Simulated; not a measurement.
**Gd3SnC: parallel and opposed starts**

A self-consistent run ends on one state, which hangs on the start. Several orders of Gd3SnC are therefore started and their energies compared.

Method: LDA with U = 6 eV on Gd f; plane-wave spin-polarised DFT, collinear, default PAW files, self-consistent single point.

## 1. Starting point

It takes space group Pm-3m (No. 221, cubic). Conventional cell: a = 4.947 Å, b = 4.947 Å, c = 4.947 Å, α = 90.00°, β = 90.00°, γ = 90.00°. Nearest to Gd lie 2 C at 2.47 Å and 8 Gd at 3.50 Å and 4 Sn at 3.50 Å. Nearest to Sn lie 12 Gd at 3.50 Å. Nearest to C lie 6 Gd at 2.47 Å. Farther neighbours are not listed.

Structure file:

```cif
data_structure
_symmetry_space_group_name_H-M 'Pm-3m'
_symmetry_Int_Tables_number 221
_cell_length_a 4.9475
_cell_length_b 4.9475
_cell_length_c 4.9475
_cell_angle_alpha 90.000
_cell_angle_beta 90.000
_cell_angle_gamma 90.000
_cell_volume 121.10
loop_
_atom_site_label
_atom_site_type_symbol
_atom_site_symmetry_multiplicity
_atom_site_Wyckoff_symbol
_atom_site_fract_x
_atom_site_fract_y
_atom_site_fract_z
_atom_site_occupancy
Gd1 Gd 3 d 0.50000 0.00000 0.00000 1
Sn1 Sn 1 b 0.50000 0.50000 0.50000 1
C1 C 1 a 0.00000 0.00000 0.00000 1
```

## 2. Start 1: ferro +++

The first start has every moment pointing the same way.

The input, input.yaml:

```yaml
crystal:
  lattice:
    - [4.9474780367, 0.0, 0.0]
    - [0.0, 4.9474780367, 0.0]
    - [0.0, 0.0, 4.9474780367]
  atoms:
    - { symbol: Gd, position: [0.5, 0.0, 0.0], spin: 7.0 }
    - { symbol: Gd, position: [0.0, 0.5, 0.0], spin: 7.0 }
    - { symbol: Gd, position: [0.0, 0.0, 0.5], spin: 7.0 }
    - { symbol: Sn, position: [0.5, 0.5, 0.5] }
    - { symbol: C, position: [0.0, 0.0, 0.0] }
magnetization:
  spin_polarized: true
kpoints:
  mp_grid: { grid: [10, 10, 10] }
hamiltonian:
  xc: lda
  hubbard:
    sites: [{ species: Gd, l: f, u_eff: 6.0 }]
    projectors: ortho-atomic
scf:
  occupations: { method: fermi_dirac, width: 0.15 }
  lower_state_search: "off"
checkpoint:
  write: ground.run
  compress: false
  write_wavefunctions: false
  write_every: 100000
```

Started as:

```
dft run input.yaml --threads 4 --pin off --max-ram 8192MiB --backend cpu --events-out ev --progress --plain --runs-dir out
```

Numbers of over 12 decimals in the logs are rounded to 6 here.

The log of the run:

```text
band count auto-derived: 57, from the close of a first SCF at 56 (N_el = 72.0; filled up to band 36; 56 by the electrons, moments and atoms)
Engine: dft, aarch64-unknown-linux-gnu
Pseudopotentials: kind: paw
Pseudopotential: Gd, paw, valence charge 18, recommended cutoff 420 eV (normal), Gd.paw
Pseudopotential: Sn, paw, valence charge 14, recommended cutoff 420 eV (normal), Sn.paw
Pseudopotential: C, paw, valence charge 4, recommended cutoff 420 eV (normal), C.paw
Functional definition: SPW92
  exchange = slater_x
  correlation = pw_c
Crystal: 5 atoms, lattice volume = 121.102 Å³
Basis set: ecut = 420 eV, 2373 PW (Γ)
Bands: 56, of which v1, the nominal top of the filled ones, is band 36 counted from 1 (35 counted from 0)
Symmetry: 48 space group operations
Space group: Pm-3m (ITA 221), of the structure as read, at distance tolerance 4.9e-5 Å
Magnetic group: BNS 221.92 (UNI 1594), of the structure as read, at distance tolerance 4.9e-5 Å
k-points: 56 of 1000
Non-local potential: Gd, projectors of the file, l = 0: 3, l = 1: 2, l = 2: 2, l = 3: 3
Non-local potential: Sn, projectors of the file, l = 0: 2, l = 1: 2, l = 2: 2, l = 3: 2
Non-local potential: C, projectors of the file, l = 0: 2, l = 1: 2, l = 2: 1
PAW form: soft (Blöchl's): semilocal exchange-correlation on the pseudo side does not see the compensation charge
PAW frozen core: Gd, regenerated for the run's functional, and the local potential with it (the file was generated under x = pbe(κ = 0.804, μ = 0.219515), c = pbe(β = 0.066725))
PAW frozen core: Sn, regenerated for the run's functional, and the local potential with it (the file was generated under x = pbe(κ = 0.804, μ = 0.219515), c = pbe(β = 0.066725))
PAW frozen core: C, regenerated for the run's functional, and the local potential with it (the file was generated under x = pbe(κ = 0.804, μ = 0.219515), c = pbe(β = 0.066725))
PAW one-centre angular grid: Gd, 590 points (default); XC on 64 Gauss nodes
PAW one-centre angular grid: Sn, 590 points (default); XC on 64 Gauss nodes
PAW one-centre angular grid: C, 110 points (default); XC on 64 Gauss nodes
Initial density: superposition of atomic densities (chi_scale 0.1, normalization cell, long waves kept (reshape's long-wave potential 0.00 eV rms))
Starting moments: Σ|m| = 21 μB on 3 of 5 sites
Initial wavefunctions: pseudopotential atomic-orbital guess
Functional: x = slater, c = lda
SCF iter   1: F=—  HF=-33500.008138 eV  |F-HF|=—  |Δ(HF+E_count)|=         —  Δρ=2.71e-1 (↑2.14e-1 ↓2.71e-1)  dr2=1.21e1  dr2_m=6.45e1  M=22.103 μB ∫|m|=22.698 μB  β_m=1.00  ethr=3.10e-3  ⟨swp⟩=6.0  Hψ=21605  notcnv=0
preconditioner: auto → Kerker (q_TF=auto, 2.502 Å⁻¹)  [metal: Δε(μ)=0.021 eV  Ē_g=14.348 eV  σ=0.150 eV  W_gap=0.04  n_scr=26 (ndim 8)  ℏωp=27.4 eV  f_vac=0.000  D(μ)=1.79/eV (n_scr^D=6)]
spin=Collinear: Kerker preconditioning applied to the charge; magnetization (m = ρ↑ − ρ↓) channel mixes plain (no charge-response kernel on spin).
SCF iter   2: F=—  HF=-33488.505353 eV  |F-HF|=—  |Δ(HF+E_count)|=    1.15e1  Δρ=3.73e-2 (↑1.59e-2 ↓3.73e-2)  dr2=4.28e0  dr2_m=3.43e-1  M=21.727 μB ∫|m|=22.375 μB  β_m=1.00  ethr=3.10e-3  ⟨swp⟩=3.0  Hψ=15396  notcnv=0  defer=24
SCF iter   3: F=—  HF=-33496.320491 eV  |F-HF|=—  |Δ(HF+E_count)|=    7.82e0  Δρ=9.98e-3 (↑9.08e-3 ↓9.98e-3)  dr2=4.63e-1  dr2_m=1.50e-3  M=21.614 μB ∫|m|=22.202 μB  β_m=0.30  ethr=3.10e-3  ⟨swp⟩=3.1  Hψ=13485  notcnv=0  defer=22
SCF iter   4: F=—  HF=-33501.103376 eV  |F-HF|=—  |Δ(HF+E_count)|=    4.78e0  Δρ=3.71e-3 (↑3.71e-3 ↓3.69e-3)  dr2=6.59e-2  dr2_m=7.50e-3  M=21.597 μB ∫|m|=22.175 μB  β_m=0.30  ethr=6.44e-4  ⟨swp⟩=2.7  Hψ=15002  notcnv=0
SCF iter   5: F=—  HF=-33503.369546 eV  |F-HF|=—  |Δ(HF+E_count)|=    2.27e0  Δρ=4.85e-3 (↑4.85e-3 ↓2.99e-3)  dr2=1.71e-2  dr2_m=1.07e-2  M=21.591 μB ∫|m|=22.157 μB  β_m=1.00  ethr=9.15e-5  ⟨swp⟩=2.0  Hψ=10901  notcnv=0
SCF iter   6: F=—  HF=-33504.466000 eV  |F-HF|=—  |Δ(HF+E_count)|=    1.10e0  Δρ=2.54e-3 (↑2.54e-3 ↓1.52e-3)  dr2=1.36e-2  dr2_m=8.69e-4  M=21.578 μB ∫|m|=22.133 μB  β_m=1.00  ethr=2.38e-5  ⟨swp⟩=2.0  Hψ=10789  notcnv=0
SCF iter   7: F=—  HF=-33505.021312 eV  |F-HF|=—  |Δ(HF+E_count)|=   5.55e-1  Δρ=3.44e-3 (↑3.44e-3 ↓1.26e-3)  dr2=2.29e-2  dr2_m=1.84e-3  M=21.572 μB ∫|m|=22.120 μB  β_m=0.30  ethr=1.89e-5  ⟨swp⟩=2.5  Hψ=13431  notcnv=0
SCF iter   8: F=—  HF=-33505.260685 eV  |F-HF|=—  |Δ(HF+E_count)|=   2.39e-1  Δρ=6.17e-4 (↑6.17e-4 ↓5.67e-4)  dr2=3.39e-4  dr2_m=3.26e-4  M=21.571 μB ∫|m|=22.117 μB  β_m=0.30  ethr=1.89e-5  ⟨swp⟩=2.4  Hψ=13602  notcnv=0
SCF iter   9: F=—  HF=-33505.397313 eV  |F-HF|=—  |Δ(HF+E_count)|=   1.37e-1  Δρ=7.08e-4 (↑7.08e-4 ↓5.30e-4)  dr2=1.96e-4  dr2_m=3.94e-4  M=21.569 μB ∫|m|=22.112 μB  β_m=0.30  ethr=4.71e-7  ⟨swp⟩=2.0  Hψ=10497  notcnv=0
Mixer restart at iter 9: flushing history
spin-set hold released at iteration 9 (site moments contracting): the magnetisation degrees of freedom join the quasi-Newton model from the next iteration; the mixer history was flushed
SCF iter  10: F=—  HF=-33505.465588 eV  |F-HF|=—  |Δ(HF+E_count)|=   6.83e-2  Δρ=6.31e-4 (↑6.31e-4 ↓5.28e-4)  dr2=7.32e-5  dr2_m=3.59e-4  M=21.567 μB ∫|m|=22.108 μB  β_m=0.65  ethr=2.72e-7  ⟨swp⟩=2.0  Hψ=10325  notcnv=0
SCF iter  11: F=—  HF=-33505.533999 eV  |F-HF|=—  |Δ(HF+E_count)|=   6.84e-2  Δρ=4.40e-4 (↑4.40e-4 ↓1.27e-4)  dr2=1.01e-4  dr2_m=8.48e-5  M=21.564 μB ∫|m|=22.099 μB  β_m=0.68  ethr=1.02e-7  ⟨swp⟩=3.1  Hψ=15738  notcnv=0
SCF iter  12: F=—  HF=-33505.533970 eV  |F-HF|=—  |Δ(HF+E_count)|=   2.86e-5  Δρ=7.22e-5 (↑7.22e-5 ↓7.21e-5)  dr2=1.70e-6  dr2_m=5.31e-6  M=21.564 μB ∫|m|=22.100 μB  β_m=0.71  ethr=1.02e-7  ⟨swp⟩=2.0  Hψ=10335  notcnv=0
SCF iter  13: F=—  HF=-33505.533967 eV  |F-HF|=—  |Δ(HF+E_count)|=   3.41e-6  Δρ=6.45e-5 (↑6.45e-5 ↓1.55e-5)  dr2=4.54e-6  dr2_m=1.28e-6  M=21.564 μB ∫|m|=22.099 μB  β_m=0.71  ethr=2.36e-9  ⟨swp⟩=2.6  Hψ=11623  notcnv=0
SCF iter  14: F=—  HF=-33505.533965 eV  |F-HF|=—  |Δ(HF+E_count)|=   1.24e-6  Δρ=2.20e-5 (↑2.20e-5 ↓8.01e-6)  dr2=6.15e-7  dr2_m=1.61e-7  M=21.565 μB ∫|m|=22.099 μB  β_m=0.71  ethr=2.36e-9  ⟨swp⟩=2.0  Hψ=10324  notcnv=0
SCF iter  15: F=-33505.533965 eV  HF=-33505.533965 eV  |F-HF|=3.40e-8  |Δ(HF+E_count)|=   2.10e-7  Δρ=4.24e-6 (↑4.24e-6 ↓2.49e-6)  dr2=4.76e-8  dr2_m=5.31e-9  M=21.565 μB ∫|m|=22.099 μB  ethr=1.39e-10  ⟨swp⟩=2.6  Hψ=22472  notcnv=0
SCF 1, on 56 bands, converged in 15 iterations: F = -33505.533965 eV; the run's SCF on all bands comes behind
  greatest PAW one-centre occupation: 0.997 electrons in one spin orbital (limit 2), on the Gd atom at site 2 (counted from 0), in its partial waves of l = 0
The result of the SCF on 56 bands, without forces or a stress, told ahead of the SCF on all bands, whose result is the run's:
SCF converged after 15 iterations
Magnetization: 21.5646 μB (46.7823 up, 25.2177 down)
Absolute magnetization: 22.1008 μB (∫|ρ↑−ρ↓|, with the PAW one-centre terms)
Spin contamination: 0.0675 ħ² per cell (⟨S²⟩ above its minimum at these occupations)
Per-site moments (μB) at R_I (Å): [(6.972239, 1.020417), (6.972239, 1.020417), (6.972239, 1.020417), (-0.088949, 1.443088), (-0.172087, 1.020417)]
Free energy (F): -33505.533965 eV
Harris-Foulkes:  -33505.533965 eV  (|F-HF|=3.40e-8)
Internal energy: -33505.389398 eV  (E = F + TS)
E sigma→0 (E₀):  -33505.461682 eV
Entropy (-TS):   -0.144567 eV (-28.913 meV/atom)
Fermi energy:    12.879751 eV
--- Per-component energies (eV) ---
  E_band       = -156.929980
  E_kinetic    = 1495.688519
  E_local      = -6992.541677  (includes V_loc(G=0)·N_el)
  E_nonlocal   = 872.901441
  E_hartree    = 3067.587259
  E_xc         = -1124.903533
  E_vxc        = -920.932728  (∫ρ·V_xc dr)
  E_hubbard    = 0.350235  (on-site DFT+U / exact-exchange correction)
  E_vhub       = -62.508911  (the Hubbard potential's part of the band-sum identity)
  E_paw        = -22819.364920  (= ΣΔE_a)
  E_vpaw       = -684.723074  (= ΣTr[D̂ρ^β])
  E_aug_tail   = 0.000007  (compensation charges beyond the density's cutoff)
  E_ewald      = -8009.431559
  E_core_change = 4.324830  (= ΣΔE_core)
  E_smearing   = -0.144567  (= −TS)
  E_closure    = -0.000000  (closes the sum)
  Σ components = -33505.533965   (vs F -33505.533965, Δ=0.00e0)
--- Band table (eV; the first three rows and the last of 112) ---
  k-point 0 ↑: bands = [... 32 lower, 4.9090, 4.9337, 4.9337, 4.9337, 4.9538, 4.9538, 4.9538, 5.0332, ... 16 higher]
  k-point 1 ↑: bands = [... 32 lower, 4.9090, 4.9172, 4.9332, 4.9332, 4.9518, 4.9518, 4.9521, 5.1159, ... 16 higher]
  k-point 2 ↑: bands = [... 32 lower, 4.9090, 4.9279, 4.9312, 4.9312, 4.9466, 4.9466, 4.9477, 5.2878, ... 16 higher]
  k-point 55 ↓: bands = [... 32 lower, 15.6617, 15.6617, 15.7765, 15.7765, 15.7765, 15.8049, 15.8049, 15.8320, ... 16 higher]
Bands: 57, of which v1, the nominal top of the filled ones, is band 36 counted from 1 (35 counted from 0)
Initial density: handed on by an earlier stage of this run
Starting moments: Σ|m| = 21 μB on 3 of 5 sites; this step starts from the density that it was given
iter 1 solved again at ethr=1.60e-7 eV; its pass at ethr=3.10e-3 eV (dr2=1.15e-4 eV) is discarded
SCF iter   1: F=—  HF=-33505.533966 eV  |F-HF|=—  |Δ(HF+E_count)|=         —  Δρ=4.27e-6 (↑4.27e-6 ↓2.52e-6)  dr2=5.03e-8  dr2_m=5.19e-9  M=21.565 μB ∫|m|=22.099 μB  β_m=0.30  ethr=1.60e-7  ⟨swp⟩=3.9  Hψ=42176  notcnv=0
eigensolver tolerance schedule: the retry pair's looser diagonalisation over-reported the residual by 2284.95 of it (diagonalisation noise at 0.13 of the residual, at the tolerance the schedule requests for it); recorded, not acted on — ethr = c·dr2/N_el stays at c = 1.0e-1
preconditioner: auto → Kerker (q_TF=auto, 2.502 Å⁻¹)  [metal: Δε(μ)=0.037 eV  Ē_g=15.321 eV  σ=0.150 eV  W_gap=0.06  n_scr=26 (ndim 8)  ℏωp=27.4 eV  f_vac=0.000  D(μ)=1.92/eV (n_scr^D=6)]
spin=Collinear: Kerker preconditioning applied to the charge; magnetization (m = ρ↑ − ρ↓) channel mixes plain (no charge-response kernel on spin).
SCF iter   2: F=—  HF=-33505.533965 eV  |F-HF|=—  |Δ(HF+E_count)|=   9.58e-7  Δρ=2.31e-6 (↑2.31e-6 ↓2.12e-6)  dr2=1.95e-8  dr2_m=2.05e-9  M=21.565 μB ∫|m|=22.099 μB  β_m=0.48  ethr=6.98e-11  ⟨swp⟩=8.0  Hψ=25087  notcnv=0
SCF iter   3: F=-33505.533965 eV  HF=-33505.533965 eV  |F-HF|=8.15e-10  |Δ(HF+E_count)|=   5.48e-9  Δρ=1.16e-6 (↑1.02e-6 ↓1.16e-6)  dr2=5.37e-9  dr2_m=2.26e-10  M=21.565 μB ∫|m|=22.099 μB  ethr=2.71e-11  ⟨swp⟩=1.0  Hψ=17362  notcnv=0
SCF 2 converged in 3 iterations: F = -33505.533965 eV  dr2 = 5.37e-9
SCF converged after 18 iterations (15 of them on 56 bands)
Magnetization: 21.5646 μB (46.7823 up, 25.2177 down)
Absolute magnetization: 22.1008 μB (∫|ρ↑−ρ↓|, with the PAW one-centre terms)
Spin contamination: 0.0675 ħ² per cell (⟨S²⟩ above its minimum at these occupations)
Per-site moments (μB) at R_I (Å): [(6.972243, 1.020417), (6.972243, 1.020417), (6.972243, 1.020417), (-0.088950, 1.443088), (-0.172078, 1.020417)]
Free energy (F): -33505.533965 eV
Harris-Foulkes:  -33505.533965 eV  (|F-HF|=8.15e-10)
Internal energy: -33505.389397 eV  (E = F + TS)
E sigma→0 (E₀):  -33505.461681 eV
Entropy (-TS):   -0.144568 eV (-28.914 meV/atom)
Fermi energy:    12.879725 eV
--- Per-component energies (eV) ---
  E_band       = -156.938808
  E_kinetic    = 1495.690200
  E_local      = -6992.553622  (includes V_loc(G=0)·N_el)
  E_nonlocal   = 872.902462
  E_hartree    = 3067.596855
  E_xc         = -1124.903966
  E_vxc        = -920.933215  (∫ρ·V_xc dr)
  E_hubbard    = 0.350262  (on-site DFT+U / exact-exchange correction)
  E_vhub       = -62.508898  (the Hubbard potential's part of the band-sum identity)
  E_paw        = -22819.364865  (= ΣΔE_a)
  E_vpaw       = -684.728708  (= ΣTr[D̂ρ^β])
  E_aug_tail   = 0.000007  (compensation charges beyond the density's cutoff)
  E_ewald      = -8009.431559
  E_core_change = 4.324830  (= ΣΔE_core)
  E_smearing   = -0.144568  (= −TS)
  E_closure    = 0.000000  (closes the sum)
  Σ components = -33505.533965   (vs F -33505.533965, Δ=0.00e0)
--- Band table (eV; the first three rows and the last of 112) ---
  k-point 0 ↑: bands = [... 32 lower, 4.9087, 4.9333, 4.9333, 4.9333, 4.9535, 4.9535, 4.9535, 5.0332, ... 17 higher]
  k-point 1 ↑: bands = [... 32 lower, 4.9087, 4.9169, 4.9329, 4.9329, 4.9514, 4.9514, 4.9518, 5.1159, ... 17 higher]
  k-point 2 ↑: bands = [... 32 lower, 4.9086, 4.9276, 4.9309, 4.9309, 4.9463, 4.9463, 4.9474, 5.2877, ... 17 higher]
  k-point 55 ↓: bands = [... 32 lower, 15.6614, 15.6614, 15.7762, 15.7762, 15.7762, 15.8046, 15.8046, 15.8317, ... 17 higher]
Occupation matrices written to <dir>
```

Run time: 34 s. Hardware: 4 threads of Arm Neoverse V1, shared host; peak memory 1 GiB; 2.1 min of CPU time.

Site moment by atom:

| atom | site moment (μB) |
| --- | --- |
| Gd1 | 6.97 |
| Gd2 | 6.97 |
| Gd3 | 6.97 |
| Sn4 | -0.09 |
| C5 | -0.17 |

The run ends ferromagnetic, with moments up to 6.97 μB.

## 3. Start 2: ferri ++−

Opposed moments come next; the k mesh has the same density, so that energies compare.

input.yaml, as its differences from that of step 2:

```diff
@@ -8,3 +8,3 @@
     - { symbol: Gd, position: [0.0, 0.5, 0.0], spin: 7.0 }
-    - { symbol: Gd, position: [0.0, 0.0, 0.5], spin: 7.0 }
+    - { symbol: Gd, position: [0.0, 0.0, 0.5], spin: -7.0 }
     - { symbol: Sn, position: [0.5, 0.5, 0.5] }
```

The log of the run:

```text
[...]
Crystal: 5 atoms, lattice volume = 121.102 Å³
Basis set: ecut = 420 eV, 2373 PW (Γ)
Bands: 56, of which v1, the nominal top of the filled ones, is band 36 counted from 1 (35 counted from 0)
Symmetry: 16 space group operations
[...]
k-points: 126 of 1000
[...]
Starting moments: Σ|m| = 21 μB on 3 of 5 sites
[...]
SCF iter   1: F=—  HF=-33500.368505 eV  |F-HF|=—  |Δ(HF+E_count)|=         —  Δρ=2.54e-1 (↑2.35e-1 ↓2.54e-1)  dr2=1.20e1  dr2_m=6.48e1  M=7.407 μB ∫|m|=22.131 μB  β_m=1.00  ethr=3.10e-3  ⟨swp⟩=6.0  Hψ=50335  notcnv=0
[...]
SCF iter  15: F=-33505.495019 eV  HF=-33505.495019 eV  |F-HF|=1.79e-8  |Δ(HF+E_count)|=   7.38e-8  Δρ=1.59e-6 (↑1.52e-6 ↓1.59e-6)  dr2=2.35e-8  dr2_m=1.21e-10  M=7.191 μB ∫|m|=21.685 μB  ethr=1.39e-10  ⟨swp⟩=4.1  Hψ=34170  notcnv=0
SCF 1, on 56 bands, converged in 15 iterations: F = -33505.495019 eV; the run's SCF on all bands comes behind
[...]
SCF converged after 15 iterations
Magnetization: 7.1907 μB (39.5954 up, 32.4046 down)
Absolute magnetization: 21.6858 μB (∫|ρ↑−ρ↓|, with the PAW one-centre terms)
[...]
Per-site moments (μB) at R_I (Å): [(6.960225, 1.020417), (6.960225, 1.020417), (-6.948030, 1.020417), (-0.029307, 1.443088), (-0.056213, 1.020417)]
Free energy (F): -33505.495019 eV
[...]
Internal energy: -33505.342242 eV  (E = F + TS)
E sigma→0 (E₀):  -33505.418631 eV
Entropy (-TS):   -0.152777 eV (-30.555 meV/atom)
Fermi energy:    12.893053 eV
[...]
--- Band table (eV; the first three rows and the last of 252) ---
  k-point 0 ↑: bands = [... 32 lower, 5.0498, 11.4857, 11.6794, 11.9577, 12.1288, 12.1288, 12.1866, 12.1866, ... 16 higher]
  k-point 1 ↑: bands = [... 32 lower, 5.1165, 11.1447, 11.7782, 11.9835, 11.9835, 11.9849, 12.1835, 12.1835, ... 16 higher]
  k-point 2 ↑: bands = [... 32 lower, 5.2793, 10.4752, 11.7386, 11.7386, 12.0599, 12.0669, 12.0674, 12.1116, ... 16 higher]
  k-point 125 ↓: bands = [... 32 lower, 13.4951, 13.8895, 13.8895, 14.2802, 14.6967, 14.6967, 15.6230, 15.7274, ... 16 higher]
Bands: 57, of which v1, the nominal top of the filled ones, is band 36 counted from 1 (35 counted from 0)
[...]
SCF iter   3: F=-33505.495019 eV  HF=-33505.495019 eV  |F-HF|=2.02e-9  |Δ(HF+E_count)|=   2.38e-9  Δρ=5.46e-7 (↑5.19e-7 ↓5.46e-7)  dr2=3.33e-9  dr2_m=8.27e-12  M=7.191 μB ∫|m|=21.685 μB  ethr=1.73e-11  ⟨swp⟩=1.0  Hψ=30206  notcnv=0
SCF 2 converged in 3 iterations: F = -33505.495019 eV  dr2 = 3.33e-9
SCF converged after 18 iterations (15 of them on 56 bands)
Magnetization: 7.1907 μB (39.5954 up, 32.4046 down)
Absolute magnetization: 21.6858 μB (∫|ρ↑−ρ↓|, with the PAW one-centre terms)
[...]
Per-site moments (μB) at R_I (Å): [(6.960226, 1.020417), (6.960226, 1.020417), (-6.948029, 1.020417), (-0.029307, 1.443088), (-0.056214, 1.020417)]
Free energy (F): -33505.495019 eV
[...]
Internal energy: -33505.342241 eV  (E = F + TS)
E sigma→0 (E₀):  -33505.418630 eV
Entropy (-TS):   -0.152778 eV (-30.556 meV/atom)
Fermi energy:    12.893063 eV
[...]
--- Band table (eV; the first three rows and the last of 252) ---
  k-point 0 ↑: bands = [... 32 lower, 5.0498, 11.4857, 11.6794, 11.9578, 12.1288, 12.1288, 12.1866, 12.1866, ... 17 higher]
  k-point 1 ↑: bands = [... 32 lower, 5.1165, 11.1447, 11.7782, 11.9835, 11.9835, 11.9849, 12.1835, 12.1835, ... 17 higher]
  k-point 2 ↑: bands = [... 32 lower, 5.2793, 10.4752, 11.7386, 11.7386, 12.0600, 12.0670, 12.0674, 12.1117, ... 17 higher]
  k-point 125 ↓: bands = [... 32 lower, 13.4952, 13.8895, 13.8895, 14.2802, 14.6967, 14.6967, 15.6230, 15.7274, ... 17 higher]
Occupation matrices written to <dir>
```

Elapsed: 70 s, on 4 threads; peak memory 1.7 GiB; 4.5 min of CPU time.

Site moment by atom:

| atom | site moment (μB) |
| --- | --- |
| Gd1 | 6.96 |
| Gd2 | 6.96 |
| Gd3 | -6.95 |
| Sn4 | -0.03 |
| C5 | -0.06 |

The run ends ferrimagnetic, with moments up to 6.96 μB, 7.79 meV an atom above the first run in free energy.

## 4. Order 3, typed as antiferro q=(1/2,1/2,1/2) +−+−+−

Wavevectors q are in fractions of the reciprocal vectors of the first cell as typed.

The cell is doubled to 10 atoms to hold this order.

input.yaml, the sections that differ from step 3:

```yaml
crystal:
  lattice:
    - [9.8949560734, 0.0, 0.0]
    - [4.9474780367, 4.9474780367, 0.0]
    - [4.9474780367, 0.0, 4.9474780367]
  atoms:
    - { symbol: Gd, position: [0.25, 0.0, 0.0], spin: 7.0 }
    - { symbol: Gd, position: [0.75, 0.0, 0.0], spin: -7.0 }
    - { symbol: Gd, position: [0.75, 0.5, 0.0], spin: 7.0 }
    - { symbol: Gd, position: [0.25, 0.5, 0.0], spin: -7.0 }
    - { symbol: Gd, position: [0.75, 0.0, 0.5], spin: 7.0 }
    - { symbol: Gd, position: [0.25, 0.0, 0.5], spin: -7.0 }
    - { symbol: Sn, position: [0.75, 0.5, 0.5] }
    - { symbol: Sn, position: [0.25, 0.5, 0.5] }
    - { symbol: C, position: [0.0, 0.0, 0.0] }
    - { symbol: C, position: [0.5, 0.0, 0.0] }
kpoints:
  mp_grid: { grid: [5, 10, 10] }
# magnetization, hamiltonian, scf, checkpoint: as in step 3
```

The log of the run:

```text
[...]
Crystal: 10 atoms, lattice volume = 242.204 Å³
Basis set: ecut = 420 eV, 4693 PW (Γ)
Bands: 112, of which v1, the nominal top of the filled ones, is band 72 counted from 1 (71 counted from 0)
Symmetry: 12 space group operations
[...]
k-points: 58 of 500
[...]
Starting moments: Σ|m| = 42 μB on 6 of 10 sites
[...]
k-point 1 ↑: bands = [... 68 lower, 12.0644, 12.2164, 12.2196, 12.2266, 12.3343, 13.0669, 13.6267, 13.6358, ... 38 higher]
  k-point 2 ↑: bands = [... 68 lower, 11.9023, 12.0346, 12.1188, 12.1201, 12.3147, 12.9608, 13.9142, 14.0036, ... 38 higher]
  k-point 57 ↓: bands = [... 68 lower, 11.3279, 11.4239, 11.4696, 13.0502, 13.0547, 13.3933, 13.4121, 14.3049, ... 38 higher]
Occupation matrices written to <dir>
[key lines of the parts left out:]
SCF converged after 17 iterations (14 of them on 112 bands)
Magnetization: 0.0000 μB (72.0000 up, 72.0000 down)
Free energy (F): -67011.033022 eV
Fermi energy:    12.873039 eV
```

Run time: 87 s. Hardware: 4 threads; peak memory 2.8 GiB.

Site moment by atom:

| atom | site moment (μB) |
| --- | --- |
| Gd1 | 6.97 |
| Gd2 | -6.97 |
| Gd3 | 6.97 |
| Gd4 | -6.97 |
| Gd5 | 6.97 |
| Gd6 | -6.97 |
| Sn7 | 0.00 |
| Sn8 | 0.00 |
| C9 | 0.00 |
| C10 | 0.00 |

The run ends antiferromagnetic, with moments up to 6.97 μB, 3.49 meV an atom above the first run in free energy.

(Continued in part 2 of 2.)

[Logs and program files are shortened in this print: banners, set-up blocks, solver, clock and traceback lines can be left out without a mark of their own.]

[Logs are printed without paths, hosts, clocks, repeated set-up lines and the standing remarks that a program may print on its own settings, such as how far it seeks lower states.]

[Hosts, paths, dates, database ids (printed as entryN), source tags and the programs' standing remarks are cut or masked in the printed files.]

[Where a cell is said to come from a database of computed structures, the database is the Materials Project.]
